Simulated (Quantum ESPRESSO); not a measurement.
# HfS2 (P-3m1): functionals and potentials for phonons, part 2 of 2

Aim: how far do the phonons of HfS2 (P-3m1) hang on the functional and the potentials?

Quantum ESPRESSO 7.5; DFT LDA, scalar-relativistic, plane waves, PseudoDojo norm-conserving pseudopotentials.

So far, highest mode moved by the LO-TO term (cm⁻¹): step 7 (modes along a direction of q (1 0 0)) 300; step 8 (q direction 0×0×1) 327; step 9 (q direction 1×1×1) 320; step 16 (PBE PseudoDojo norm-conserving, cell volume +25.1 %, q …) 314.

### Step 17. Relaxing the cell and atoms, PBEsol, PseudoDojo NC

The potential files change with the level, under the same file names as before.

This step: DFT PBEsol, scalar-relativistic, plane waves, PseudoDojo norm-conserving pseudopotentials (Quantum ESPRESSO 7.5).

Input file relax.in:

```
 &control
    calculation='vc-relax',
    prefix='x',
    outdir='./tmp',
    pseudo_dir='./pseudo',
    tprnfor=.true.,
    tstress=.true.,
    forc_conv_thr=2.0d-05,
    etot_conv_thr=1.0d-07,
    nstep=40,
 /
 &system
    ibrav=4,
    celldm(1)=6.70757895,
    celldm(3)=1.59890053,
    nat=3,
    ntyp=2,
    ecutwfc=70,
    occupations='fixed',
    nbnd=14,
 /
 &electrons
    conv_thr=1.0d-11,
    mixing_beta=0.7,
    electron_maxstep=100,
 /
 &ions
 /
 &cell
    press_conv_thr=0.2,
 /
ATOMIC_SPECIES
 Hf    178.4900  Hf.upf
 S      32.0600  S.upf
ATOMIC_POSITIONS crystal
 Hf     0.000000000   0.000000000   0.000000000
 S      0.666666667   0.333333333   0.745994855
 S      0.333333333   0.666666667   0.254005145
K_POINTS automatic
 9 9 4 0 0 0
```

Started as:

```
> OMP_NUM_THREADS=1 mpirun -n 4 pw.x -nk 4 -in relax.in > relax.out
```

Run time: 3.6 min. Hardware: 4 MPI ranks of Intel Xeon at 2.70GHz, shared host; 14 min of CPU time.

Relaxation path:

| step | energy less that of the first step (eV) | largest force (eV/Å) | pressure (GPa) | volume (Å³) |
| --- | --- | --- | --- | --- |
| 1 | 0.0000 | 0.2593 | 3.47 | 61.92 |
| 2 | -0.0167 | 0.0359 | 1.10 | 63.02 |
| 3 | -0.0191 | 0.1277 | 0.24 | 63.56 |
| 4 | -0.0203 | 0.1419 | -0.06 | 63.87 |
| 5 | -0.0213 | 0.1338 | -0.17 | 64.10 |
| 6 | -0.0226 | 0.1108 | -0.23 | 64.37 |
| 7 | -0.0241 | 0.0707 | -0.22 | 64.73 |
| 8 | -0.0256 | 0.0095 | -0.14 | 65.23 |
| 9 | -0.0264 | 0.0334 | -0.03 | 65.63 |
| 10 | -0.0272 | 0.0550 | 0.07 | 65.97 |
| 11 | -0.0282 | 0.0503 | 0.14 | 66.34 |
| 12 | -0.0285 | 0.0207 | 0.08 | 66.46 |
| 13 | -0.0285 | 0.0042 | 0.02 | 66.45 |
| 14 | -0.0285 | 0.0002 | 0.00 | 66.43 |
| 15 | -0.0285 | 0.0000 | 0.00 | 66.43 |
| 16 | -0.0287 | 0.0001 | 0.00 | 66.43 |

| conventional cell, symmetrised | before | after | change |
| --- | --- | --- | --- |
| a (Å) | 3.549 | 3.593 | +1.2 % |
| b (Å) | 3.549 | 3.593 | +1.2 % |
| c (Å) | 5.675 | 5.943 | +4.7 % |
| volume (Å³/atom) | 20.64 | 22.14 | +7.3 % |

The atoms that moved most (Å, as changes of fractional coordinates times the final cell):

| atom | dx | dy | dz | length |
| --- | --- | --- | --- | --- |
| S3 | 0.000 | 0.000 | -0.063 | 0.063 |
| S2 | 0.000 | 0.000 | 0.063 | 0.063 |

The relaxed structure:

```
CELL_PARAMETERS angstrom
3.59263 0.00000 0.00000
-1.79632 3.11131 0.00000
0.00000 0.00000 5.94274
ATOMIC_POSITIONS crystal
Hf 0.00000 0.00000 0.00000
S 0.66667 0.33333 0.75652
S 0.33333 0.66667 0.24348
```

Read from the output:

```
volume per atom   : 22.14 Å³
pressure          : 0 GPa
gap on the k-mesh : 0.9934 eV
```

The volume changes by +7.3 % from the cell with which this run began.

### Step 18. Ground state, PBEsol, PseudoDojo NC

Input file scf.in:

```
 &control
    calculation='scf',
    prefix='x',
    outdir='./tmp',
    pseudo_dir='./pseudo',
    tprnfor=.true.,
    tstress=.true.,
 /
 &system
    ibrav=4,
    celldm(1)=6.78909099,
    celldm(3)=1.65414777,
    nat=3,
    ntyp=2,
    ecutwfc=58.0,
    occupations='fixed',
    nbnd=14,
 /
 &electrons
    conv_thr=1.0d-12,
    mixing_beta=0.7,
    electron_maxstep=100,
 /
ATOMIC_SPECIES
 Hf    178.4900  Hf.upf
 S      32.0600  S.upf
ATOMIC_POSITIONS crystal
 Hf     0.000000000   0.000000000   0.000000000
 S      0.666666667   0.333333333   0.756519776
 S      0.333333333   0.666666667   0.243480224
K_POINTS automatic
 9 9 4 0 0 0
```

Started as:

```
> OMP_NUM_THREADS=1 mpirun -n 4 pw.x -nk 4 -in scf.in > scf.out
```

It took 22 s on 4 MPI ranks.

This step gave:

| Item | Value |
| --- | --- |
| pressure | -0.003000 GPa |
| gap on the k-mesh | 0.9935 eV |

### Step 19. Linear response at Γ, PBEsol, PseudoDojo NC

It starts from a fresh copy of the ground state of step 18.

Input file ph.in:

```
phonons
 &inputph
    prefix='x',
    outdir='./tmp',
    fildyn='g.dyn',
    tr2_ph=1.0d-18,
    epsil=.true.,
 /
0.000000000000 0.000000000000 0.000000000000
```

Started as:

```
> OMP_NUM_THREADS=1 mpirun -n 4 ph.x -nk 4 -in ph.in > ph.out
```

It took 8 min on 4 MPI ranks; 32 min of CPU time.

Numbers from this step:

```yaml
miss_of_the_charge_sum_rule: 0.07709 e
largest_acoustic_frequency_at_the_zone_centre_before_the_sum_rule: -3.01 cm⁻¹
highest_optical_zone_centre_mode_no_lo_to_term: 323.8 cm⁻¹
lowest_optical_zone_centre_mode: 150.4 cm⁻¹
mean_high_frequency_dielectric_constant: 9.224
largest_born_charge_in_size_third_of_the_trace: 5.205 e
```

Born charge (rows field, columns displacement), before the sum rule (e), principal values of the symmetric part by kind of site:

| atom | atoms with these values | low | middle | high | mean |
| --- | --- | --- | --- | --- | --- |
| Hf1 | 1 | 1.86 | 6.88 | 6.88 | 5.21 |
| S2 | 2 | -3.48 | -3.48 | -0.93 | -2.63 |

In full for Hf1:

```
6.88 0.00 0.00
0.00 6.88 0.00
0.00 0.00 1.86
```

The acoustic modes at Γ come out as far as 3.0 cm⁻¹ from zero, where they should vanish, a small numerical error; the Born charges miss their sum rule by 0.077 e, too much: mesh or cutoff is short for the field response.

### Step 20. Modes with the sum rule, PBEsol, PseudoDojo NC

Input file dynmat.in:

```
 &input
    fildyn='g.dyn',
    asr='crystal',
    fileig='dynmat.eig',
    lperm=.true.,
 /
```

Started as:

```
> dynmat.x -in dynmat.in > dynmat.out
```

Run time: 0.74 s. Hardware: 1 thread.

This step gave:

```
mean static dielectric constant : 31.47
```

Unit eigenvectors of the mass-weighted matrix after the sum rule; no LO-TO term. Modes at Γ, with each element's share of the kinetic energy:

| mode | frequency (cm⁻¹) | symmetry | Hf % | S % |
| --- | --- | --- | --- | --- |
| 1 | 0.0 | acoustic | 74 | 26 |
| 2 | 0.0 | acoustic | 74 | 26 |
| 3 | 0.0 | acoustic | 74 | 26 |
| 4 | 150.4 | Eu | 26 | 74 |
| 5 | 150.4 | Eu | 26 | 74 |
| 6 | 257.3 | Eg | 0 | 100 |
| 7 | 257.3 | Eg | 0 | 100 |
| 8 | 305.3 | A2u | 26 | 74 |
| 9 | 323.8 | A1g | 0 | 100 |

With PBEsol and PseudoDojo NC the highest optical mode lies at 324 cm⁻¹, -3.3 % from the first level, in a cell 7.3 % larger.

### Step 21. Check by a frozen phonon, PBEsol, PseudoDojo NC

Input file frozen.in:

```
 &control
    calculation='scf',
    prefix='x',
    outdir='./tmp',
    pseudo_dir='./pseudo',
    tprnfor=.true.,
 /
 &system
    ibrav=4,
    celldm(1)=6.78909099,
    celldm(3)=1.65414777,
    nat=3,
    ntyp=2,
    ecutwfc=58.0,
    occupations='fixed',
    nbnd=14,
 /
 &electrons
    conv_thr=1.0d-11,
    mixing_beta=0.7,
    electron_maxstep=100,
 /
ATOMIC_SPECIES
 Hf    178.4900  Hf.upf
 S      32.0600  S.upf
ATOMIC_POSITIONS crystal
 Hf     0.000000000   0.000000000   0.000000000
 S      0.666666667   0.333333333   0.759043862
 S      0.333333333   0.666666667   0.240956138
K_POINTS automatic
 9 9 4 0 0 0
```

Started as:

```
> OMP_NUM_THREADS=1 mpirun -n 4 pw.x -nk 4 -in frozen.in > frozen.out
```

It took 25 s on 4 MPI ranks.

This step gave:

```
gap on the k-mesh              : 1.026 eV
frequency from the forces      : 324.9 cm⁻¹
frequency from linear response : 323.8 cm⁻¹
```

The forces give 324.9 cm⁻¹ against 323.8 cm⁻¹ from linear response after the sum rule.

### Step 22. A frozen mode, PBEsol, PseudoDojo NC

frozen.in, as its differences from that of step 21:

```diff
@@ -26,5 +26,5 @@
 ATOMIC_POSITIONS crystal
- Hf     0.000000000   0.000000000   0.000000000
- S      0.666666667   0.333333333   0.759043862
- S      0.333333333   0.666666667   0.240956138
+ Hf     0.000207411  -0.001732127   0.000000000
+ S      0.666089732   0.338154452   0.756519776
+ S      0.332756399   0.671487786   0.243480224
 K_POINTS automatic
```

Wall time 84 s (4 MPI ranks); 5.6 min of CPU time.

Numbers from this step:

- gap on the k-mesh: 0.9978 eV
- frequency from the forces: 151 cm⁻¹
- frequency from linear response: 150.4 cm⁻¹

The forces give 151.0 cm⁻¹ against 150.4 cm⁻¹ from linear response after the sum rule.

### Step 23. The LO-TO splitting (0 0 1)

Input file dynmat.in:

```
 &input
    fildyn='g.dyn',
    asr='crystal',
    fileig='dynmat.eig',
    q(1)=0.0,
    q(2)=0.0,
    q(3)=1.0,
 /
```

Started as:

```
> dynmat.x -in dynmat.in > dynmat.out
```

It took 0.71 s on 1 thread.

Numbers from this step:

```yaml
highest_mode_moved_by_the_lo_to_term: 321.7 cm⁻¹
```

Zone-centre frequencies as printed; negative means imaginary. Modes:

| mode | frequency (cm⁻¹) |
| --- | --- |
| 1 | 0 |
| 2 | 0 |
| 3 | 0 |
| 4 | 150.4 |
| 5 | 150.4 |
| 6 | 257.3 |
| 7 | 257.3 |
| 8 | 321.7 |
| 9 | 323.8 |

The field moves one mode, from 305 to 322 cm⁻¹; the others stay.

### Step 24. All levels side by side

Crystal sum rule. Levels:

| functional | potentials | ecutwfc (Ry) | k mesh | volume (Å³/atom) | pressure (GPa) | gap (eV) | optical mode 1 (cm⁻¹) | optical mode 2 (cm⁻¹) | optical mode 3 (cm⁻¹) | optical mode 4 (cm⁻¹) | optical mode 5 (cm⁻¹) | optical mode 6 (cm⁻¹) | mean ε∞ | CPU time (s) |
| --- | --- | --- | --- | --- | --- | --- | --- | --- | --- | --- | --- | --- | --- | --- |
| LDA | PseudoDojo norm-conserving | 58 | 9x9x4 | 20.64 | -0.01 | 0.654 | 154.7 | 154.7 | 265 | 265 | 308.6 | 334.8 | 10.75 | 1362 |
| PBE | PseudoDojo norm-conserving | 58 | 9x9x4 | 25.83 | 0.01 | 1.292 | 141.7 | 141.7 | 249.8 | 249.8 | 301.8 | 314.9 | 7.125 | 2109 |
| PBEsol | PseudoDojo norm-conserving | 58 | 9x9x4 | 22.14 | 0 | 0.994 | 150.4 | 150.4 | 257.3 | 257.3 | 305.3 | 323.8 | 9.224 | 1997 |

### Step 25. Results

```
space group after relaxation                                                            : P-3m1
volume per atom                                                                         : 20.6 Å³
gap on the k-mesh                                                                       : 0.654 eV
highest optical zone-centre mode (no LO-TO term)                                        : 334.8 cm⁻¹
lowest optical zone-centre mode                                                         : 154.7 cm⁻¹
highest mode moved by the LO-TO term (probably not converged in the k mesh)             : 326.9 cm⁻¹
mean high-frequency dielectric constant (probably not converged in the k mesh)          : 10.7
largest Born charge in size (third of the trace) (probably not converged in the k mesh) : 5.41 e
mean static dielectric constant (probably not converged in the k mesh)                  : 34.5
imaginary optical modes at the zone centre, first level (no q mesh in this session)     : none
highest listed optical mode, LDA with PseudoDojo NC                                     : 334.8 cm⁻¹
highest listed optical mode, PBE with PseudoDojo NC                                     : 314.9 cm⁻¹
highest listed optical mode, PBEsol with PseudoDojo NC                                  : 323.8 cm⁻¹
```

In words: Counted from their means, the levels span 22.7 % in volume and 6.1 % in the highest listed mode. Levels with a larger cell give a softer mode. ε∞ runs from 7.125 to 10.75 over the levels. At the LDA level the optical modes of HfS2 (P-3m1) at the zone centre (no LO-TO term) run from 155 to 335 cm⁻¹. Along the directions run, the highest mode that the macroscopic field moves lies at 327 cm⁻¹. Lattice motion raises the mean dielectric constant from 10.75 to 34.52. The Born charges miss their sum rule by 0.099 e, a sign that the k mesh or the cutoff is short for the field response. ε∞, the Born charges and what follows from them are probably not converged in the k mesh. Of the 6 optical modes, 3 are infrared active alone and 3 are Raman active alone; inversion symmetry keeps the two sets apart. These are harmonic frequencies at zero temperature: anharmonic shifts and linewidths and thermal expansion are left out. Spin-orbit coupling is left out, which can matter for the heavy elements here. The structure comes from a database and need not be the phase that is stable at ambient conditions.

Computed beside measured:

| quantity | measured | LDA PseudoDojo norm-conserving, Quantum ESPRESSO | PBE PseudoDojo norm-conserving, Quantum ESPRESSO | PBEsol PseudoDojo norm-conserving, Quantum ESPRESSO |
| --- | --- | --- | --- | --- |
| lattice constant a (Å) | 3.63 | 3.549 (-2.2 %) | 3.651 (+0.6 %) | 3.593 (-1.0 %) |
| lattice constant c (Å) | 5.86 | 5.675 (-3.2 %) | 6.714 (+14.6 %) | 5.943 (+1.4 %) |
| band gap (gap on the k-mesh) (eV) | 1.96 | 0.65 (-1.31 eV) | 1.29 (-0.67 eV) | 0.99 (-0.97 eV) |
| Raman mode, Eg (in-plane) at Gamma (cm⁻¹) | 260.8 | 265 (+1.6 %) | 250 (-4.2 %) | 257 (-1.3 %) |
| Raman mode, A1g (out-of-plane) at Gamma (cm⁻¹) | 337.4 | 335 (-0.8 %) | 315 (-6.7 %) | 324 (-4.0 %) |

Measured values from pmc:9565717 (2022), arxiv:2210.12074 (2022) and arxiv:2212.05924 (2022).

Verdict: The lattice constant a is off by -2.2 % at LDA PseudoDojo norm-conserving, Quantum ESPRESSO: a clear miss. Of the levels listed, nearest comes PBE PseudoDojo norm-conserving, Quantum ESPRESSO (+0.6 %). The lattice constant c is off by -3.2 % at LDA PseudoDojo norm-conserving, Quantum ESPRESSO: a clear miss. Of the levels listed, nearest comes PBEsol PseudoDojo norm-conserving, Quantum ESPRESSO (+1.4 %). The band gap is off by -1.31 eV at LDA PseudoDojo norm-conserving, Quantum ESPRESSO. Of the levels listed, nearest comes PBE PseudoDojo norm-conserving, Quantum ESPRESSO (-0.67 eV). Local and semilocal functionals usually give gaps below the measured ones. The computed gap is read on a k-mesh, which can miss the band edges. Spin-orbit coupling, left out here, can change the gap with such heavy elements. Zero-point and thermal motion shift the measured gap. The Raman mode is off by +1.6 % at LDA PseudoDojo norm-conserving, Quantum ESPRESSO: good agreement. The Raman mode is off by -0.8 % at LDA PseudoDojo norm-conserving, Quantum ESPRESSO: good agreement. The grades are ours: good and fair within 0.7 and 1.5 % for the lattice constant a, 0.8 and 2 % for the lattice constant c and 3 and 7 % for the Raman mode. For lattice constants and Raman mode the calculation has a static lattice, without zero-point motion or thermal expansion (measured at up to 300 K). Limits of convergence are named above.

[Host names and launcher messages were left out of these logs when they were recorded.]

[Logs are printed without paths, hosts, clocks, repeated set-up lines and the standing remarks that a program may print on its own settings, such as how far it seeks lower states.]

[Hosts, paths, dates, database ids (printed as entryN), source tags and the programs' standing remarks are cut or masked in the printed files.]
